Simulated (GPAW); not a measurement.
**How little is enough? Convergence of the optics of ZnSe (Stilleite)**

Aim: the k-mesh of the sum at mesh points that the static response and the spectrum of ZnSe (Stilleite) need.

Calculated with GPAW 26.7.0; DFT, PBE, plane-wave PAW (GPAW data sets), scalar-relativistic, RPA, optical limit.

Most raw output is cut from this account.

## Step 1: Set-up

The structure is cubic, space group F-43m (No. 216). The conventional cell has a = 5.668 Å, b = 5.668 Å, c = 5.668 Å, α = 90.00°, β = 90.00°, γ = 90.00°. Nearest to Se lie 4 Zn at 2.45 Å. Nearest to Zn lie 4 Se at 2.45 Å. Farther neighbours and most contacts between anions are not listed.

## Step 2: Ground state

First the ground state: is it a metal or has it a gap?

Input file gs.py:

```python
from ase import Atoms
from ase.dft.bandgap import bandgap
from gpaw import GPAW, PW, FermiDirac

atoms = Atoms(['Se', 'Zn'],
              cell=[[0.000000000000, 2.833800000000, 2.833800000000],
                    [2.833800000000, 0.000000000000, 2.833800000000],
                    [2.833800000000, 2.833800000000, 0.000000000000]],
              scaled_positions=[[0.750000000000, 0.750000000000, 0.750000000000],
                                [0.000000000000, 0.000000000000, 0.000000000000]],
              pbc=[True, True, True])
atoms.calc = GPAW(mode=PW(550), xc='PBE', kpts={'size': (7, 7, 7), 'gamma': True},
                  occupations=FermiDirac(0.05), maxiter=150, txt='gs.txt')
print('energy (eV)', atoms.get_potential_energy())
print('Fermi level (eV)', atoms.calc.get_fermi_level())
print('valence electrons', atoms.calc.get_number_of_electrons())
print('gap (eV)', bandgap(atoms.calc, output=None)[0])
print('direct gap (eV)', bandgap(atoms.calc, direct=True, output=None)[0])
atoms.calc.write('gs.gpw')
```

Started as:

```console
$ OMP_NUM_THREADS=1 python gs.py
```

Wall time 11 s (1 thread of Arm Neoverse V1, shared host); peak memory 0.15 GiB.

There is a gap, 1.30 eV on this mesh (points off the mesh can give less), so no carriers' term is needed.

## Step 3: Bands for the response

The response needs many more empty bands than the density does.

Input file nscf.py:

```python
from ase.dft.bandgap import bandgap
from gpaw import GPAW, FermiDirac

calc = GPAW('gs.gpw').fixed_density(kpts={'size': (13, 13, 13), 'gamma': True}, nbands=42, convergence={'bands': 36},
                                    occupations=FermiDirac(0.001), txt='nscf.txt')
print('gap (eV)', bandgap(calc, output=None)[0])
print('direct gap (eV)', bandgap(calc, direct=True, output=None)[0])
print('top band over the Fermi level (eV)', min(calc.get_eigenvalues(kpt=k)[35] for k in range(len(calc.get_ibz_k_points()))) - calc.get_fermi_level())
calc.write('full.gpw', mode='all')
```

Started as:

```console
$ OMP_NUM_THREADS=1 python nscf.py
```

It took 3.8 min on 1 thread; peak memory 0.25 GiB.

## Step 4: Dielectric function, RPA

Transitions between filled and empty bands, summed over the zone, give the optical response, so mesh, band count and broadening shape it.

The induced potential is part of this response.

Input file df.py:

```python
from gpaw.response.df import DielectricFunction

df = DielectricFunction('full.gpw', frequencies={'type': 'nonlinear', 'domega0': 0.03, 'omega2': 8},
                        ecut=70,
                        eta=0.12,
                        nbands=36,
                        txt='df.txt')
for direction in ['x']:
    df.get_dielectric_function(xc='RPA', direction=direction, filename=f'df_{direction}.csv')
```

Started as:

```console
$ OMP_NUM_THREADS=1 python df.py
```

It took 16 s on 1 thread; peak memory 0.3 GiB.

The Im ε, E ∥ x has structure finer than the step of the table below, so its rows give means over 0.5 eV, whole bins alone (the curve runs from 0 to 14.0 eV). Peaks (eV: height): 3.89: 7.13, 5.37: 13.6, 5.82: 12.0, 7.10: 6.78.

Sum at mesh points, not converged in k; values under the direct gap are tails of Lorentzian lines. The Im ε, E ∥ x by photon energy; means over each step:

| photon energy (eV) | Im ε, E ∥ x |
| --- | --- |
| 0.5 | 0.0580 |
| 1.0 | 0.302 |
| 1.5 | 0.700 |
| 2.0 | 1.55 |
| 2.5 | 1.82 |
| 3.0 | 3.17 |
| 3.5 | 5.40 |
| 4.0 | 6.45 |
| 4.5 | 5.68 |
| 5.0 | 6.66 |
| 5.5 | 11.4 |
| 6.0 | 8.65 |
| 6.5 | 4.68 |
| 7.0 | 6.29 |
| 7.5 | 5.41 |
| 8.0 | 4.59 |
| 8.5 | 3.51 |
| 9.0 | 3.10 |
| 9.5 | 2.21 |
| 10.0 | 2.07 |
| 10.5 | 2.00 |
| 11.0 | 1.67 |
| 11.5 | 1.36 |
| 12.0 | 1.37 |
| 12.5 | 1.16 |
| 13.0 | 0.988 |
| 13.5 | 0.834 |

## Step 5: K-mesh of the sum at mesh points

A plain sum over mesh points converges slowly, because sharp features of the joint density of states are sampled at few places.

df.py is that of step 4.

Each run of this series follows a band step on its own mesh, and only the first axis is run.

| k-mesh of the sum at mesh points | electronic dielectric constant ε∞, mean over x, y and z (by symmetry where fewer were run) | against the last (%) | curve against the last (%) | time | memory (GiB) |
| --- | --- | --- | --- | --- | --- |
| 5×5×5 | 9.911 | +46.21 | 61.8 | 38 s | 0.29 |
| 6×6×6 | 8.421 | +24.22 | 38.2 | 56 s | 0.29 |
| 8×8×8 | 7.299 | +7.67 | 27.2 | 90 s | 0.3 |
| 9×9×9 | 7.087 | +4.55 | 20.8 | 1.8 min | 0.3 |
| 11×11×11 | 6.893 | +1.68 | 15.0 | 2.8 min | 0.3 |
| 13×13×13 | 6.822 | +0.63 | 11.0 | 4 min | 0.3 |
| 15×15×15 | 6.791 | +0.18 | 10.1 | 5.7 min | 0.31 |
| 17×17×17 | 6.779 | +0.00 | 0.0 | 8 min | 0.31 |

The curve's departure is the area between Im ε of a run and of the last, over the area under the last, as far as both reach. Times are for 1 thread of Arm Neoverse V1, shared host, the bands' step included.

The Im ε has structure finer than the step of the table below, so its rows give means over 0.5 eV, whole bins alone (the curve runs from 0 to 14.0 eV). Peaks (eV: height): 5×5×5 1.31: 14.3, 3.06: 15.1, 3.43: 15.2, 4.52: 8.86, 5.22: 24.8, 7.32: 9.43, 8.77: 6.11; 11×11×11 2.06: 2.79, 3.38: 7.63, 4.02: 8.29, 5.37: 11.7, 7.55: 6.60; 17×17×17 3.72: 7.05, 5.61: 13.0.

The runs together. The Im ε by photon energy; means over each step:

| photon energy (eV) | 5×5×5 | 11×11×11 | 17×17×17 |
| --- | --- | --- | --- |
| 0.5 | 0.331 | 0.0670 | 0.0517 |
| 1.0 | 3.46 | 0.422 | 0.208 |
| 1.5 | 6.18 | 0.816 | 0.798 |
| 2.0 | 0.829 | 1.66 | 1.33 |
| 2.5 | 1.34 | 1.78 | 1.95 |
| 3.0 | 9.38 | 2.88 | 2.97 |
| 3.5 | 9.00 | 5.45 | 5.78 |
| 4.0 | 1.96 | 6.79 | 6.13 |
| 4.5 | 6.09 | 5.31 | 5.64 |
| 5.0 | 13.2 | 7.31 | 6.77 |
| 5.5 | 13.9 | 10.5 | 12.2 |
| 6.0 | 3.43 | 9.54 | 7.42 |
| 6.5 | 2.88 | 4.68 | 5.71 |
| 7.0 | 5.58 | 5.46 | 5.48 |
| 7.5 | 5.57 | 5.91 | 5.84 |
| 8.0 | 3.71 | 4.38 | 4.27 |
| 8.5 | 4.46 | 3.72 | 3.78 |
| 9.0 | 3.55 | 2.87 | 3.00 |
| 9.5 | 3.07 | 2.37 | 2.21 |
| 10.0 | 2.86 | 2.03 | 2.10 |
| 10.5 | 1.64 | 2.04 | 2.01 |
| 11.0 | 1.44 | 1.57 | 1.56 |
| 11.5 | 1.21 | 1.37 | 1.48 |
| 12.0 | 0.765 | 1.47 | 1.33 |
| 12.5 | 1.04 | 1.10 | 1.13 |
| 13.0 | 1.66 | 0.970 | 1.01 |
| 13.5 | 0.672 | 0.829 | 0.842 |

From 13×13×13 on, the result stays within 1 % of the last run, at 51 % of its time. The curve still moves by 10 % between the last two runs.

## Step 6: Results

| Property | Result |
| --- | --- |
| k-mesh of the sum at mesh points | 13×13×13 (6.822, 4 min) |

Settings that hold the static response within 1 %: k-mesh of the sum at mesh points: 13×13×13. The cheapest run is off by 46.2 %. The other settings weren't varied here. Convergence concerns the numerics only. Excitons and phonon-assisted transitions are missing; PBE gaps are as a rule too small, which pulls the onset down and ε∞ up. In this version of GPAW the matrix elements of the optical limit are incomplete, which can lower ε − 1 by up to a tenth where first-row anions or d states rule, and shift it by more in d metals. In the base run the sum runs over mesh points 0.15 Å⁻¹ apart with no interpolation, so peaks are partly noise of the mesh; over so small a direct gap single mesh points weigh heavily, so ε∞, n and their changes from run to run can be far off.

[Machine, clock and banner lines and Python warnings are left out of the logs.]

[Logs are printed without paths, hosts, clocks, repeated set-up lines and the standing remarks that a program may print on its own settings, such as how far it seeks lower states.]

[Hosts, paths, dates, database ids (printed as entryN), source tags and the programs' standing remarks are cut or masked in the printed files.]
